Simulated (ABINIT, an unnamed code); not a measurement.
## TePb (Fm-3m): Raman and infrared activity

Wanted: vibrational spectra of TePb (Fm-3m) from linear and non-linear response.

Program: ABINIT 10.8.3. Level of theory: DFT LDA, scalar-relativistic, plane waves, HGH norm-conserving pseudopotentials. Results are calculated unless marked as measured.

**What experiment says.**

For PbTe, rocksalt (melt-grown single-crystal fragment, about 42 um across, 125 K), “Correlated local dipoles in PbTe” (2017, arxiv:1709.02863) gives, by single-crystal x-ray diffraction: lattice constant a (cubic lattice constant a at 125 K) 6.4397 ± 0.0001 Å.

For PbTe, rock salt (bulk crystal, 300 K), “Lattice Properties of PbX (X = S, Se, Te): Experimental Studies and ab initio Calculations Including Spin-Orbit Effects” (2008, arxiv:0808.3152) quotes earlier work: infrared mode (TO at Gamma) 32 cm⁻¹ [soft, strongly temperature-dependent mode (18 cm-1 at 5 K); room-temperature value not …].

Report form: the programs' logs are mostly left out.

**1. The structure**

Symmetry: Fm-3m, No. 225, cubic system. The conventional cell has a = 6.379 Å, b = 6.379 Å, c = 6.379 Å, α = 90.00°, β = 90.00°, γ = 90.00°. Nearest to Te lie 6 Pb at 3.19 Å. Pb has 6 Te at 3.19 Å nearest. Farther neighbours and most contacts between anions are not listed.

**2. Relaxing the cell and atoms**

The harmonic expansion starts where the forces on the atoms vanish, and stress shifts the frequencies, so cell and atoms are relaxed with tight thresholds.

The starting cell comes from a relaxation made beforehand in the unnamed code (LDA, PseudoDojo NC).

Contents of relax.abi:

```
# relaxation
ionmov 2
optcell 2
ecutsm 0.5
dilatmx 1.08
ntime 40
tolmxf 2.0d-06
tolvrs 1.0d-14
prtwf 0
prtden 0
chksymtnons 0

# basis, mesh and filling
ecut 20.0
ixc 7
ngkpt 10 10 10
nshiftk 1
shiftk 0.0 0.0 0.0
istwfk *1
occopt 1
nband 5
nstep 100
diemac 9.0
prtebands 0
prtgsr 0

# cell and atoms
acell 3*1.0 Angstrom
rprim 
    0.0 3.189630456 3.189630456
    3.189630456 0.0 3.189630456
    3.189630456 3.189630456 0.0
ntypat 2
znucl 52 82
natom 2
typat 1 2
xred 
    0.5 0.5 0.5
    0.0 0.0 0.0
pp_dirpath "./pseudo"
pseudos "Te.hgh, Pb.hgh"
```

On the command line:

```sh
> OMP_NUM_THREADS=1 mpirun -n 2 abinit relax.abi > relax.log
```

Relaxation path:

```csv
step,energy less that of the first step (eV),largest force (eV/Å),volume (Å³)
1,0.0000,0.0000,64.90
2,-0.0006,0.0000,64.76
3,-0.0023,0.0000,63.87
4,-0.0023,0.0000,63.89
```

```csv
"conventional cell, symmetrised",before,after,change
a (Å),6.379,6.346,-0.5 %
b (Å),6.379,6.346,-0.5 %
c (Å),6.379,6.346,-0.5 %
volume (Å³/atom),32.45,31.95,-1.6 %
```

The relaxed structure:

```xyz
2
Lattice="0.0000 3.1730 3.1730 3.1730 0.0000 3.1730 3.1730 3.1730 0.0000" Properties=species:S:1:pos:R:3 pbc="T T T"
Te    3.1730    3.1730    3.1730
Pb    0.0000    0.0000    0.0000
```

Read from the output:

* volume per atom: 31.95 Å³
* pressure: -2.94e-4 GPa

The volume changes by -1.6 % from the cell with which this run began.

**3. Self-consistent run for the response**

First-order wavefunctions inherit every error of the ground state, hence the very tight tolvrs. The mesh is shifted off Γ, since shifted meshes converge sums over the zone faster.

Contents of gs.abi:

```
# ground state
tolvrs 1.0d-16
prtden 1
prtwf 1

# basis, mesh and filling
ecut 20.0
ixc 7
ngkpt 7 7 7
nshiftk 4
shiftk 
    0.5 0.5 0.5
    0.5 0.0 0.0
    0.0 0.5 0.0
    0.0 0.0 0.5
istwfk *1
occopt 1
nband 5
nstep 100
diemac 9.0
prtebands 0
prtgsr 0

# cell and atoms
acell 3*1.0 Angstrom
rprim 
    0.0 3.172988813 3.172988813
    3.172988813 0.0 3.172988813
    3.172988813 3.172988813 0.0
ntypat 2
znucl 52 82
natom 2
typat 1 2
xred 
    0.5 0.5 0.5
    0.0 0.0 0.0
pp_dirpath "./pseudo"
pseudos "Te.hgh, Pb.hgh"
```

On the command line:

```sh
> OMP_NUM_THREADS=1 mpirun -n 2 abinit gs.abi > gs.log
```

This step gave:

```yaml
pressure: -0.07483 GPa
```

The cell stands at -0.075 GPa, close enough for phonons.

**4. Empty bands**

Empty bands on the ground state's density check that the gap assumed so far is there in this cell.

Contents of gap.abi:

```
# empty bands on the ground state's density
iscf -2
getden_filepath "gso_DEN"
tolwfr 1.0d-12
nbdbuf 2
prtwf 0

# basis, mesh and filling
ecut 20.0
ixc 7
ngkpt 10 10 10
nshiftk 1
shiftk 0.0 0.0 0.0
istwfk *1
occopt 1
nband 9
nstep 100
diemac 9.0
prtebands 0
prtgsr 0

# cell and atoms
acell 3*1.0 Angstrom
rprim 
    0.0 3.172988813 3.172988813
    3.172988813 0.0 3.172988813
    3.172988813 3.172988813 0.0
ntypat 2
znucl 52 82
natom 2
typat 1 2
xred 
    0.5 0.5 0.5
    0.0 0.0 0.0
pp_dirpath "./pseudo"
pseudos "Te.hgh, Pb.hgh"
```

On the command line:

```sh
> OMP_NUM_THREADS=1 mpirun -n 2 abinit gap.abi > gap.log
```

Numbers from this step:

```
gap on the k-mesh : 0.5347 eV
```

In this cell the gap on the mesh is 0.53 eV, direct, so fixed occupations hold.

**5. Zone-centre response**

The derivative of the wavefunctions by k comes first, since the response to a field is built on it; then the field and the displacements that symmetry doesn't supply are solved at q = 0. By the 2n+1 theorem the first-order wavefunctions also give third derivatives: Raman tensors and the non-linear susceptibility.

It reads the wavefunctions written in step 3.

Contents of dfpt_gamma.abi:

```
ndtset 3

# common to the responses
getwfk_filepath "gso_WFK"
kptopt 2
nqpt 1
qpt 0.0 0.0 0.0
asr 0
chneut 0

# d/dk
rfelfd1 2
rfdir1 1 1 1
iscf1 -3
tolwfr1 1.0d-20

# displacements, field
rfphon2 1
rfatpol2 1 2
rfdir2 1 1 1
rfelfd2 3
getddk2 1
tolvrs2 1.0d-10
prepanl2 1
prtden2 1

# third order
optdriver3 5
getden_filepath3 "gso_DEN"
get1den3 2
get1wf3 2
getddk3 1
d3e_pert1_elfd3 1
d3e_pert1_phon3 1
d3e_pert1_atpol3 1 2
d3e_pert1_dir3 1 1 1
d3e_pert2_elfd3 1
d3e_pert2_dir3 1 1 1
d3e_pert3_elfd3 1
d3e_pert3_dir3 1 1 1
usepead3 1
tolvrs3 1.0d-10

# basis, mesh and filling
ecut 20.0
ixc 7
ngkpt 7 7 7
nshiftk 4
shiftk 
    0.5 0.5 0.5
    0.5 0.0 0.0
    0.0 0.5 0.0
    0.0 0.0 0.5
istwfk *1
occopt 1
nband 5
nstep 100
diemac 9.0
prtebands 0
prtgsr 0

# cell and atoms
acell 3*1.0 Angstrom
rprim 
    0.0 3.172988813 3.172988813
    3.172988813 0.0 3.172988813
    3.172988813 3.172988813 0.0
ntypat 2
znucl 52 82
natom 2
typat 1 2
xred 
    0.5 0.5 0.5
    0.0 0.0 0.0
pp_dirpath "./pseudo"
pseudos "Te.hgh, Pb.hgh"
```

On the command line:

```sh
> OMP_NUM_THREADS=1 mpirun -n 2 abinit dfpt_gamma.abi > dfpt_gamma.log
```

Read from the output:

```
miss of the charge sum rule                                       : 0.07405 e
largest acoustic frequency at the zone centre before the sum rule : 0.3 cm⁻¹
highest optical zone-centre mode (no LO-TO term)                  : 32.96 cm⁻¹
lowest optical zone-centre mode                                   : 32.96 cm⁻¹
mean high-frequency dielectric constant                           : 35.96
largest Born charge in size (third of the trace)                  : 6.443 e
```

Born charge (rows field, columns displacement), before the sum rule (e), principal values of the symmetric part by kind of site:

```csv
atom,atoms with these values,low,middle,high,mean
Te1,1,-6.44,-6.44,-6.44,-6.44
Pb2,1,6.37,6.37,6.37,6.37
```

In full for Pb2:

```
6.37 0.00 0.00
0.00 6.37 0.00
0.00 0.00 6.37
```

High-frequency dielectric tensor:

```
35.96  0.00  0.00
 0.00 35.96  0.00
 0.00  0.00 35.96
```

The acoustic modes at Γ come out as far as 0.3 cm⁻¹ from zero, where they should vanish, a small numerical error; the Born charges miss their sum rule by 0.074 e, too much: mesh or cutoff is short for the field response.

**6. Zone-centre analysis**

anaddb reads the merged derivatives, imposes the acoustic sum rule and charge neutrality, and adds the LO-TO term along chosen directions.

Contents of anaddb.abi:

```
ddb_filepath "gamma_DDB"
output_file "anaddb.abo"
outdata_prefix "anaddb"
asr 1
chneut 1
enunit 2
eivec 1
nph1l 1
qph1l 0.0 0.0 0.0 1.0
dieflag 1
nph2l 3
qph2l 
    1.0 0.0 0.0 0.0
    0.0 0.0 1.0 0.0
    1.0 1.0 1.0 0.0
nlflag 1
ramansr 1
alphon 1
prtmbm 1
```

Contents of mrgddb.in:

```
gamma_DDB
merged
3
dfpt_gammao_DS2_DDB
dfpt_gammao_DS3_DDB
gso_DDB
```

On the command line:

```sh
> mrgddb < mrgddb.in > mrgddb.log
> OMP_NUM_THREADS=1 anaddb anaddb.abi > anaddb.log
```

This step gave:

```yaml
mean_static_dielectric_constant: 404.3
highest_mode_moved_by_the_lo_to_term: 110.5 cm⁻¹
```

No LO-TO term; unit eigenvectors of the mass-weighted matrix, from anaddb's displacements. Modes at Γ, with each element's share of the kinetic energy:

```csv
mode,frequency (cm⁻¹),symmetry,Te %,Pb %
1,0.0,acoustic,38,62
2,0.0,acoustic,38,62
3,0.0,acoustic,38,62
4,33.0,T1u,62,38
5,33.0,T1u,62,38
6,33.0,T1u,62,38
```

Displacements in mode 4 (33.0 cm⁻¹), the largest set to 1:
```
Te1  0.00  0.00  1.00
Pb2  0.00  0.00 -0.62
```

Trace of the oscillator strength, degenerate modes summed. Lines of the infrared spectrum (strongest = 100):

```csv
position (cm⁻¹),lines merged,"IR intensity, relative"
33,3,100
```

Static dielectric tensor (ions relaxed, fixed cell):

```
404.3   0.0   0.0
  0.0 404.3   0.0
  0.0   0.0 404.3
```

Before neutrality was imposed the Born charges missed it by 0.074 e, so ε₀, the LO modes and the intensities above are not converged in mesh or cutoff.

**7. Cross-check with the unnamed code**

The same cell goes through another code, with its own cutoff. Its k mesh is centred on Γ.

This step: DFT LDA, scalar-relativistic, plane waves, PseudoDojo norm-conserving pseudopotentials (unnamed code).

Contents of input.yaml:

```yaml
crystal:
  lattice:
    - [0.0, 3.1729888131, 3.1729888131]
    - [3.1729888131, 0.0, 3.1729888131]
    - [3.1729888131, 3.1729888131, 0.0]
  atoms:
    - { symbol: Te, position: [0.5, 0.5, 0.5] }
    - { symbol: Pb, position: [0.0, 0.0, 0.0] }
kpoints:
  mp_grid: { grid: [10, 10, 10] }
hamiltonian:
  xc: lda
  pseudopotentials: { kind: nc, accuracy: standard }
scf:
  occupations: { method: fixed }
output:
  eigenvalues: true
phonons:
  method: dfpt
  dielectric: true
  rigid_motions: translations
  raman: true
```

On the command line:

```sh
> dft run input.yaml --threads 2 --pin off --max-ram 4096MiB --backend cpu --events-out ev --progress --plain --runs-dir out
```

It took 26 min on 2 threads.

The run was cut off at its time limit.

**8. What came out**

- space group after relaxation: Fm-3m
- volume per atom: 31.9 Å³
- highest optical zone-centre mode (no LO-TO term): 33.0 cm⁻¹
- highest mode moved by the LO-TO term (probably not converged in the k mesh): 110.5 cm⁻¹
- mean high-frequency dielectric constant (probably not converged in the k mesh): 36.0
- largest Born charge in size (third of the trace) (probably not converged in the k mesh): 6.44 e
- mean static dielectric constant (probably not converged in the k mesh): 404.3
- imaginary optical modes at the zone centre (no q mesh in this session): none

No mode is Raman active in this structure; the strongest infrared line lies at 33 cm⁻¹. At the LDA level the optical modes of TePb (Fm-3m) at the zone centre (no LO-TO term) lie at 33 cm⁻¹. Along the directions run, the highest mode that the macroscopic field moves lies at 111 cm⁻¹. Lattice motion raises the mean dielectric constant from 35.96 to 404.3. The Born charges miss their sum rule by 0.074 e, a sign that the k mesh or the cutoff is short for the field response. ε∞, the Born charges and what follows from them are probably not converged in the k mesh. The Lyddane-Sachs-Teller relation holds: (ωLO/ωTO)² is 11.25 and ε₀/ε∞ is 11.25. These are harmonic frequencies at zero temperature: anharmonic shifts and linewidths and thermal expansion are left out. Spin-orbit coupling is left out, which can matter for the heavy elements here. The HGH files keep few electrons and have no core correction, which is cheap but rough for Pb.

Calculation against experiment:

| quantity | measured | LDA norm-conserving, ABINIT |
| --- | --- | --- |
| lattice constant a (Å) | 6.4397 | 6.346 (-1.5 %) |
| infrared mode, TO at Gamma (cm⁻¹) | 32 | 33 (+3.1 %) |

Measured values from arxiv:1709.02863 (2017) and arxiv:0808.3152 (2008).

How well it matches: The lattice constant a is off by -1.5 %: fair agreement. The infrared mode is off by +3.1 %: fair agreement. The grades are ours: good and fair within 0.7 and 1.5 % for the lattice constant a and 3 and 7 % for the infrared mode. Zero-point motion and thermal expansion (measured at up to 300 K) are not in the computed lattice constants and infrared mode. Limits of convergence are named above.

[Host names and launcher messages were left out of these logs when they were recorded.]

[Logs are printed without paths, hosts, clocks, repeated set-up lines and the standing remarks that a program may print on its own settings, such as how far it seeks lower states.]

[Hosts, paths, dates, database ids (printed as entryN), source tags and the programs' standing remarks are cut or masked in the printed files.]
